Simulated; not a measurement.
**Cost against accuracy in the optics of RbS3Br (model structure)**

How far do the settings move the optical read-outs of RbS3Br (model structure)? The cell was made here by substitution or stacking, whether or not such a phase is known. It was built so: All Cl replaced by Br and O replaced by S in the R3m structure of RbClO3.

Calculated with an electronic-structure code; DFT, PBE, plane-wave PAW, default files, scalar-relativistic, independent-particle optical response without local fields.

## (1) Starting point

The structure is trigonal, space group R3m (No. 160). The conventional cell has a = 7.515 Å, b = 7.515 Å, c = 10.083 Å, α = 90.00°, β = 90.00°, γ = 120.00°. Rb has 9 S at 3.79 to 3.84 Å nearest. Br has 3 S at 1.82 Å nearest. Nearest to S lie 1 Br at 1.82 Å and 3 Rb at 3.79 to 3.84 Å. All Cl replaced by Br and O replaced by S in the R3m structure of RbClO3. Farther neighbours and most contacts between anions are not listed.

## (2) Relaxation

The structure was built or cut out here, so it is relaxed before any spectrum is computed.

This step: DFT, PBE, plane-wave PAW, default files, scalar-relativistic, relaxation.

Contents of input.yaml:

```yaml
crystal:
  lattice:
    - [3.75770962, 2.16951466, 3.36088429]
    - [-3.75770962, 2.16951466, 3.36088429]
    - [0.0, -4.33902932, 3.36088429]
  atoms:
    - { symbol: Rb, position: [0.0, 0.0, 0.0] }
    - { symbol: Br, position: [0.4668, 0.4668, 0.4668] }
    - { symbol: S, position: [0.1389, 0.5277, 0.5277] }
    - { symbol: S, position: [0.5277, 0.5277, 0.1389] }
    - { symbol: S, position: [0.5277, 0.1389, 0.5277] }
kpoints:
  mp_grid: { grid: [4, 4, 4] }
scf:
  occupations: { method: fermi_dirac, width: 0.05 }
hamiltonian:
  xc: pbe
  pseudopotentials: { kind: paw }
output:
  forces: true
  stress: true
relax:
  f_tol: 0.02
  max_steps: 50
  cell: {}
```

Command:

```sh
> dft run input.yaml --threads 2 --pin off --max-ram 5120MiB --backend cpu --events-out ev --progress --plain --runs-dir out
```

Numbers of over 12 decimals in the logs are rounded to 6 here.

The log of the run:

```text
Engine: dft, x86_64-unknown-linux-gnu
Pseudopotentials: kind: paw
Pseudopotential: Rb, paw, valence charge 9, recommended cutoff 420 eV (normal), Rb.paw
Pseudopotential: Br, paw, valence charge 7, recommended cutoff 420 eV (normal), Br.paw
Pseudopotential: S, paw, valence charge 6, recommended cutoff 420 eV (normal), S.paw
Functional definition: PBE
  parameter kappa = 0.804
[...]
cell:  # Å, volume = 175.7779 Å³
    - [3.787218, 2.186551, 3.537797]
    - [-3.787218, 2.186551, 3.537797]
    - [1.5047579352756474e-17, -4.373103, 3.537797]
  atoms:
    - { symbol: Rb, position: [0.051517, 0.051517, 0.051517] }
    - { symbol: Br, position: [0.367106, 0.367106, 0.367106] }
    - { symbol: S, position: [-0.065168, 0.653823, 0.653823] }
    - { symbol: S, position: [0.653823, 0.653823, -0.065168] }
    - { symbol: S, position: [0.653823, -0.065168, 0.653823] }
[key lines of the parts left out:]
SCF converged after 5 iterations
Free energy (F): -8758.248525 eV
Fermi energy:    2.639530 eV
P = ⅓ Tr σ = 0.0031 GPa (0.031 kbar)
```

It took 18 s on 2 threads of AMD EPYC 9R45, shared host; peak memory 0.45 GiB; 34 s of CPU time.

Step by step (22 of 25):

| step | energy less that of the first step (eV) | largest force component (eV/Å) | pressure (GPa) | volume (Å³) |
| --- | --- | --- | --- | --- |
| 1 | 0.0000 | 13.0441 | 22.22 | 164.40 |
| 2 | -4.8664 | 2.1837 | 3.80 | 168.93 |
| 3 | -5.1916 | 1.6585 | 1.61 | 171.96 |
| 4 | -5.3410 | 0.8487 | 0.56 | 170.19 |
| 6 | -5.5360 | 0.3241 | 1.16 | 148.71 |
| 7 | -5.5901 | 0.2746 | 1.12 | 149.40 |
| 8 | -5.6573 | 0.3804 | 0.63 | 154.90 |
| 9 | -5.9296 | 1.5821 | 2.33 | 154.17 |
| 10 | -6.7003 | 1.6524 | 5.12 | 152.43 |
| 11 | -7.1067 | 1.9914 | 7.24 | 161.13 |
| 12 | -7.6964 | 0.9233 | 0.54 | 181.97 |
| 14 | -7.9184 | 0.1847 | -0.05 | 192.17 |
| 15 | -7.9868 | 0.1554 | -0.11 | 189.82 |
| 16 | -8.0418 | 0.1345 | -0.15 | 189.16 |
| 17 | -8.1015 | 0.1615 | -0.33 | 186.53 |
| 18 | -8.1604 | 0.1138 | -0.28 | 182.70 |
| 19 | -8.1079 | 0.5964 | 0.54 | 176.58 |
| 20 | -8.1754 | 0.0589 | -0.04 | 178.47 |
| 22 | -8.1893 | 0.0317 | 0.13 | 174.34 |
| 23 | -8.1899 | 0.0132 | 0.05 | 175.26 |
| 24 | -8.1900 | 0.0010 | 0.00 | 175.78 |
| 25* | -8.1904 | 0.0014 | 0.00 | 175.78 |

Relaxation steps marked * repeat the geometry before them on a plane-wave basis chosen anew for their cell, so energy and pressure can jump there. Other such steps can lie between the rows shown. Relaxation step 19 was tried and not accepted.

The run keeps the 6 symmetry operations that it works with, so distortions that break them were not tested.

| conventional cell, symmetrised | before | after | change |
| --- | --- | --- | --- |
| a (Å) | 7.515 | 7.574 | +0.8 % |
| b (Å) | 7.515 | 7.574 | +0.8 % |
| c (Å) | 10.083 | 10.613 | +5.3 % |
| volume (Å³/atom) | 32.88 | 35.16 | +6.9 % |

The atoms that moved most (Å, as changes of fractional coordinates times the final cell):

| atom | dx | dy | dz | length |
| --- | --- | --- | --- | --- |
| S3 | -1.251 | -0.722 | 0.170 | 1.454 |
| S5 | 1.251 | -0.722 | 0.170 | 1.454 |
| S4 | 0.000 | 1.444 | 0.170 | 1.454 |
| Br2 | 0.000 | 0.000 | -1.058 | 1.058 |
| Rb1 | 0.000 | 0.000 | 0.547 | 0.547 |

The relaxation ends with a largest force component of 0.0014 eV/Å and a pressure of 0.00 GPa.

## (3) Spectrum

The spectrum is a sum over vertical transitions between filled and empty bands at the fixed density, so many empty bands are needed.

This step: DFT, PBE, plane-wave PAW, default files, scalar-relativistic, independent-particle optical response without local fields.

Contents of input.yaml:

```yaml
crystal:
  lattice:
    - [3.7872181597, 2.186551424, 3.5377967578]
    - [-3.7872181597, 2.186551424, 3.5377967578]
    - [0.0, -4.373102848, 3.5377967578]
  atoms:
    - { symbol: Rb, position: [0.0515166263, 0.0515166263, 0.0515166263] }
    - { symbol: Br, position: [0.3671060208, 0.3671060208, 0.3671060208] }
    - { symbol: S, position: [-0.0651683147, 0.6538228338, 0.6538228338] }
    - { symbol: S, position: [0.6538228338, 0.6538228338, -0.0651683147] }
    - { symbol: S, position: [0.6538228338, -0.0651683147, 0.6538228338] }
kpoints:
  mp_grid: { grid: [4, 4, 4] }
scf:
  occupations: { method: fixed }
hamiltonian:
  xc: pbe
  pseudopotentials: { kind: paw }
output:
  optics:
    e_range: [0, 30]
    de: 0.05
    sigma: 0.1
    nscf_kmesh: { grid: [6, 6, 6] }
    bands: auto
```

The log of the run:

```text
[...]
Crystal: 5 atoms, lattice volume = 175.778 Å³
Basis set: ecut = 420 eV, 3431 PW (Γ)
Bands: 22, of which v1, the nominal top of the filled ones, is band 17 counted from 1 (16 counted from 0)
[...]
k-points: 13 of 64 (time reversal used)
[...]
SCF 1 converged in 10 iterations: F = -8758.248836 eV  dr2 = 1.02e-12
[...]
SCF converged after 10 iterations
Free energy (F): -8758.248836 eV
[...]
Fermi energy:    1.871554 eV
[...]
(head of the table of spectra)
# eps_inf(xx yy zz) = 5.523009 5.523009 2.972545
# eps_inf_bands = all
# eps_inf_summed_bands(xx yy zz) = 5.516134 5.516134 2.963807
# eps_inf_completed(xx yy zz) = 5.523009 5.523009 2.972545
# k_sum = mesh_cells
# eps2_relative_error = 0.0009
# eps_inf_relative_error = 0.0037
# f_sum_n_eff(xx yy zz) = 29.913954 29.913954 29.402499 of n_electrons = 34.000000
# f_sum_n_eff_momentum_only(xx yy zz) = 36.173618 36.173618 35.580788
# n_bands = 89
# n_bands_set_by = photon_energy
# valid_up_to_ev = 27.944629
# evaluated_top_ev = 55.750000
# all_electron_strengths = true
# band_completion = completed
# lanczos_steps = 8
# wanted_up_to_ev = 22.650000
# change_inside_cells = 0.0001 (estimated)
```

Run time: 29 s. Hardware: 2 threads; peak memory 1.3 GiB.

Numbers from this step:

- electronic dielectric constant ε∞, mean over x, y and z (by symmetry where fewer were run): 4.673
- absorption onset, first axis (α over 10⁴ cm⁻¹, or the direct gap if that lies higher): 1.693 eV
- main peak of Im epsilon, first axis: 5.602 eV
- centre of weight of the strongest loss peak in the window: 20.19 eV
- photocurrent from vertical transitions in a film 500 nm thick on a perfect mirror (two passes), AM1.5G, no front reflection, all carriers collected: 22.16 mA/cm²
- least direct gap on the mesh: 1.636 eV
- bands summed: 89
- spectra valid up to: 27.94 eV
- program's estimate of the k-sum error in Im epsilon: 0.09 %
- electrons in the f-sum: 29.91

The Im ε has structure finer than the step of the table below, so its rows give means over 1 eV, whole bins alone (the curve runs from 0 to 25.3 eV). Peaks (eV: height): E ∥ x or y 3.4: 11.5, 5.6: 14.7, 6.6: 6.57, 7.8: 8.79, 8.3: 5.81, 9.3: 3.57; E ∥ z 3.5: 0.927, 7.0: 6.76, 7.6: 4.4, 9.2: 3.18, 10.6: 3.56, 18.4: 1.51.

Table of Im ε by photon energy; means over each step:

| photon energy (eV) | E ∥ x or y | E ∥ z |
| --- | --- | --- |
| 1 | 1.1e-4 | 1.8e-5 |
| 2 | 1.21 | 0.0786 |
| 3 | 5.42 | 0.416 |
| 4 | 5.01 | 0.401 |
| 5 | 1.04 | 0.115 |
| 6 | 4.94 | 1.31 |
| 7 | 4.13 | 4.08 |
| 8 | 4.90 | 2.61 |
| 9 | 2.42 | 2.45 |
| 10 | 2.00 | 2.45 |
| 11 | 1.63 | 2.94 |
| 12 | 1.12 | 2.21 |
| 13 | 1.18 | 1.90 |
| 14 | 0.769 | 1.72 |
| 15 | 0.605 | 1.15 |
| 16 | 0.886 | 0.978 |
| 17 | 1.28 | 1.18 |
| 18 | 1.12 | 1.15 |
| 19 | 0.675 | 0.810 |
| 20 | 0.398 | 0.591 |
| 21 | 0.278 | 0.403 |
| 22 | 0.276 | 0.281 |
| 23 | 0.254 | 0.194 |
| 24 | 0.194 | 0.176 |

## (4) Volume, -4 %

How does the response follow a deformation of the cell?

Changes to input.yaml since step 3:

```diff
@@ -2,5 +2,5 @@
   lattice:
-    - [3.7872181597, 2.186551424, 3.5377967578]
-    - [-3.7872181597, 2.186551424, 3.5377967578]
-    - [0.0, -4.373102848, 3.5377967578]
+    - [3.7360332614, 2.1569998092, 3.4899828322]
+    - [-3.7360332614, 2.1569998092, 3.4899828322]
+    - [0.0, -4.3139996184, 3.4899828322]
   atoms:
```

The log of the run:

```text
[...]
Crystal: 5 atoms, lattice volume = 168.747 Å³
Basis set: ecut = 420 eV, 3317 PW (Γ)
Bands: 22, of which v1, the nominal top of the filled ones, is band 17 counted from 1 (16 counted from 0)
[...]
k-points: 13 of 64 (time reversal used)
[...]
SCF 1 converged in 10 iterations: F = -8758.224816 eV  dr2 = 1.09e-12
[...]
SCF converged after 10 iterations
Free energy (F): -8758.224816 eV
[...]
Fermi energy:    2.212849 eV
[...]
(head of the table of spectra)
# eps_inf(xx yy zz) = 5.552771 5.552771 3.045357
# eps_inf_bands = all
# eps_inf_summed_bands(xx yy zz) = 5.545923 5.545923 3.036626
# eps_inf_completed(xx yy zz) = 5.552771 5.552771 3.045357
# k_sum = mesh_cells
# eps2_relative_error = 0.0010
# eps_inf_relative_error = 0.0037
# f_sum_n_eff(xx yy zz) = 29.965981 29.965981 29.447142 of n_electrons = 34.000000
# f_sum_n_eff_momentum_only(xx yy zz) = 36.252906 36.252906 35.659327
# n_bands = 89
# n_bands_set_by = photon_energy
# valid_up_to_ev = 28.530353
# evaluated_top_ev = 56.350000
# all_electron_strengths = true
# band_completion = completed
# lanczos_steps = 7
# wanted_up_to_ev = 22.900000
# change_inside_cells = 0.0002 (estimated)
```

Elapsed: 29 s, on 2 threads; peak memory 1.3 GiB; 57 s of CPU time.

Numbers from this step:

* electronic dielectric constant ε∞, mean over x, y and z (by symmetry where fewer were run): 4.717
* absorption onset, first axis (α over 10⁴ cm⁻¹, or the direct gap if that lies higher): 1.770 eV
* main peak of Im epsilon, first axis: 5.792 eV
* centre of weight of the strongest loss peak in the window: 20.47 eV
* photocurrent from vertical transitions in a film 500 nm thick on a perfect mirror (two passes), AM1.5G, no front reflection, all carriers collected: 19.91 mA/cm²
* least direct gap on the mesh: 1.706 eV
* spectra valid up to: 28.53 eV
* program's estimate of the k-sum error in Im epsilon: 0.1 %
* electrons in the f-sum: 29.97

The atoms keep their fractional positions in the strained cell; they aren't relaxed.

The runs together, line E ∥ x or y. Im ε, E ∥ x or y against photon energy; read off at these points:

| photon energy (eV) | base run | volume, -4 % |
| --- | --- | --- |
| 1.00 | 0 | 0 |
| 1.50 | 0.00346 | 1.4e-4 |
| 2.00 | 1.27 | 1.25 |
| 2.50 | 3.30 | 3.65 |
| 3.00 | 3.29 | 4.20 |
| 3.40 | 11.5 | 8.03 |
| 3.50 | 9.76 | 10.9 |
| 3.80 | 10.5 | 9.76 |
| 4.00 | 3.15 | 9.74 |
| 4.50 | 0.00542 | 0.812 |
| 5.00 | 0.0337 | 0.0185 |
| 5.50 | 9.94 | 2.08 |
| 5.60 | 14.7 | 5.89 |
| 5.80 | 3.81 | 14.1 |
| 6.00 | 1.20 | 4.28 |
| 6.50 | 5.53 | 3.93 |
| 6.60 | 6.57 | 4.40 |
| 7.00 | 5.09 | 4.42 |
| 7.50 | 2.06 | 2.08 |
| 7.75 | 8.79 | 2.53 |
| 8.00 | 3.22 | 8.10 |
| 8.50 | 2.22 | 5.06 |
| 9.00 | 2.06 | 1.92 |
| 9.50 | 3.00 | 3.49 |
| 10.00 | 1.51 | 1.57 |
| 10.50 | 1.98 | 2.13 |
| 11.00 | 1.65 | 1.78 |
| 11.50 | 1.13 | 1.16 |
| 12.00 | 0.944 | 1.15 |
| 12.50 | 1.29 | 0.974 |
| 13.00 | 1.01 | 1.27 |
| 13.50 | 0.883 | 0.957 |
| 14.00 | 0.842 | 0.887 |
| 14.50 | 0.549 | 0.571 |
| 15.00 | 0.561 | 0.593 |
| 15.50 | 0.796 | 0.798 |
| 16.00 | 0.789 | 0.818 |
| 16.50 | 1.05 | 1.08 |
| 17.00 | 1.38 | 1.30 |
| 17.50 | 1.36 | 1.27 |
| 18.00 | 0.816 | 0.987 |
| 18.50 | 1.13 | 1.19 |
| 19.00 | 0.445 | 0.503 |
| 19.50 | 0.665 | 0.765 |
| 20.00 | 0.355 | 0.406 |
| 20.50 | 0.250 | 0.295 |
| 21.00 | 0.273 | 0.254 |
| 21.50 | 0.325 | 0.283 |
| 22.00 | 0.320 | 0.302 |
| 22.50 | 0.212 | 0.201 |
| 23.00 | 0.262 | 0.255 |
| 23.50 | 0.234 | 0.236 |
| 24.00 | 0.207 | 0.187 |
| 24.50 | 0.192 | - |
| 25.00 | 0.127 | - |

ε∞ goes from 4.67 to 4.72, the least direct gap goes from 1.64 to 1.71 eV, the onset goes from 1.69 to 1.77 eV and the main peak goes from 5.60 to 5.79 eV, at about the same cost.

## (5) Norm-conserving files

The geometry of step 3 again, with the potentials and the cutoff changed.

Another family of potentials for the same physics.

This step: DFT, PBE, plane waves, norm-conserving files, scalar-relativistic, independent-particle optical response without local fields.

input.yaml, the sections that differ from step 4:

```yaml
crystal:
  lattice:
    - [3.7872181597, 2.186551424, 3.5377967578]
    - [-3.7872181597, 2.186551424, 3.5377967578]
    - [0.0, -4.373102848, 3.5377967578]
  atoms:
    - { symbol: Rb, position: [0.0515166263, 0.0515166263, 0.0515166263] }
    - { symbol: Br, position: [0.3671060208, 0.3671060208, 0.3671060208] }
    - { symbol: S, position: [-0.0651683147, 0.6538228338, 0.6538228338] }
    - { symbol: S, position: [0.6538228338, 0.6538228338, -0.0651683147] }
    - { symbol: S, position: [0.6538228338, -0.0651683147, 0.6538228338] }
hamiltonian:
  xc: pbe
  pseudopotentials: { kind: nc }
# kpoints, scf, output: as in step 4
```

The cutoff isn't typed and follows the default for these files.

The log of the run:

```text
[...]
Crystal: 5 atoms, lattice volume = 175.778 Å³
Basis set: ecut = 770 eV, 8543 PW (Γ)
Bands: 22, of which v1, the nominal top of the filled ones, is band 17 counted from 1 (16 counted from 0)
[...]
k-points: 13 of 64 (time reversal used)
[...]
SCF 1 converged in 9 iterations: F = -2167.310813 eV  dr2 = 1.34e-8
[...]
SCF converged after 9 iterations
Free energy (F): -2167.310813 eV
[...]
Fermi energy:    1.913436 eV
[...]
(head of the table of spectra)
# eps_inf(xx yy zz) = 5.538047 5.538047 2.986411
# eps_inf_bands = all
# eps_inf_summed_bands(xx yy zz) = 5.532117 5.532117 2.978838
# eps_inf_completed(xx yy zz) = 5.538047 5.538047 2.986411
# k_sum = mesh_cells
# eps2_relative_error = 0.0010
# eps_inf_relative_error = 0.0037
# f_sum_n_eff(xx yy zz) = 30.231960 30.231960 29.747369 of n_electrons = 34.000000
# f_sum_n_eff_momentum_only(xx yy zz) = 34.055919 34.055919 33.712888
# n_bands = 89
# n_bands_set_by = photon_energy
# valid_up_to_ev = 27.925807
# evaluated_top_ev = 55.750000
# band_completion = completed
# lanczos_steps = 10
# wanted_up_to_ev = 22.700000
# change_inside_cells = 0.0001 (estimated)
```

It took 53 s on 2 threads; peak memory 1.8 GiB; 1.7 min of CPU time.

Read-outs, printed or worked out from the files:

```
electronic dielectric constant ε∞, mean over x, y and z (by symmetry where fewer were run)                                                          : 4.688
absorption onset, first axis (α over 10⁴ cm⁻¹, or the direct gap if that lies higher)                                                               : 1.678 eV
main peak of Im epsilon, first axis                                                                                                                 : 5.604 eV
centre of weight of the strongest loss peak in the window                                                                                           : 20.25 eV
photocurrent from vertical transitions in a film 500 nm thick on a perfect mirror (two passes), AM1.5G, no front reflection, all carriers collected : 22.43 mA/cm²
least direct gap on the mesh                                                                                                                        : 1.619 eV
spectra valid up to                                                                                                                                 : 27.93 eV
electrons in the f-sum                                                                                                                              : 30.23
```

The runs together, line E ∥ x or y. Im ε, E ∥ x or y against photon energy; read off at these points:

| photon energy (eV) | base run | norm-conserving files |
| --- | --- | --- |
| 1.0 | 0 | 0 |
| 2.0 | 1.27 | 1.17 |
| 3.0 | 3.29 | 3.03 |
| 3.4 | 11.5 | 11.5 |
| 3.8 | 10.5 | 10.5 |
| 4.0 | 3.15 | 3.10 |
| 5.0 | 0.0337 | 0.0367 |
| 5.6 | 14.7 | 14.8 |
| 6.0 | 1.20 | 1.23 |
| 6.6 | 6.57 | 6.50 |
| 7.0 | 5.09 | 5.09 |
| 7.8 | 8.76 | 8.89 |
| 8.0 | 3.22 | 3.33 |
| 9.0 | 2.06 | 2.08 |
| 10.0 | 1.51 | 1.53 |
| 11.0 | 1.65 | 1.68 |
| 12.0 | 0.944 | 0.938 |
| 13.0 | 1.01 | 1.01 |
| 14.0 | 0.842 | 0.852 |
| 15.0 | 0.561 | 0.571 |
| 16.0 | 0.789 | 0.798 |
| 17.0 | 1.38 | 1.40 |
| 18.0 | 0.816 | 0.828 |
| 19.0 | 0.445 | 0.456 |
| 20.0 | 0.355 | 0.364 |
| 21.0 | 0.273 | 0.279 |
| 22.0 | 0.320 | 0.329 |
| 23.0 | 0.262 | 0.271 |
| 24.0 | 0.207 | 0.213 |
| 25.0 | 0.127 | - |

ε∞ goes from 4.67 to 4.69, the least direct gap goes from 1.64 to 1.62 eV, the onset goes from 1.69 to 1.68 eV and the main peak stays at 5.60 eV, at 1.8 times the base run's time.

## (6) A changed input

In this try the input is made faulty on purpose, to show what that does.

This step: DFT, PBE, plane-wave PAW, default files, scalar-relativistic, independent-particle optical response without local fields.

Changes to input.yaml since step 5:

```diff
@@ -15,5 +15,6 @@
   occupations: { method: fixed }
+  max_iter: 60
 hamiltonian:
   xc: pbe
-  pseudopotentials: { kind: nc }
+  pseudopotentials: { kind: paw }
 output:
@@ -25 +26,2 @@
     bands: auto
+    wmax: true
```

The log of the run:

```text
Error: YAML parse error: error: line 27 column 5: unknown field `wmax`, expected one of e_range, de, sigma, scheme, scissors, drude_damping, nscf_kmesh, kdotp_interpolation, bands, direct_gap_floor, off_mesh_gap_check, smearing_carriers
  --> <input>:27:5
   |
25 |     nscf_kmesh: { grid: [6, 6, 6] }
26 |     bands: auto
27 |     wmax: true
   |     ^ unknown field `wmax`, expected one of e_range, de, sigma, scheme, scissors, drude_damping, nscf_kmesh, kdotp_interpolation, bands, direct_gap_floor, off_mesh_gap_check, smearing_carriers
```

Elapsed: 0.02 s, on 2 threads; peak memory 0.03 GiB.

The run ended with an error.

The program's message: “Error: YAML parse error: error: line 27 column 5: unknown field `wmax`, expected one of e_range, de, sigma, scheme, scissors, drude_damping, nscf_kmesh, kdotp_interpolation, bands, direct_gap_floor, o …”

The change that led to it: output.optics.wmax = true.

The base run's input doesn't have this fault.

(Continued in part 2 of 2.)

[Logs are printed without paths, hosts, clocks, repeated set-up lines and the standing remarks that a program may print on its own settings, such as how far it seeks lower states.]

[Hosts, paths, dates, database ids (printed as entryN), source tags and the programs' standing remarks are cut or masked in the printed files.]
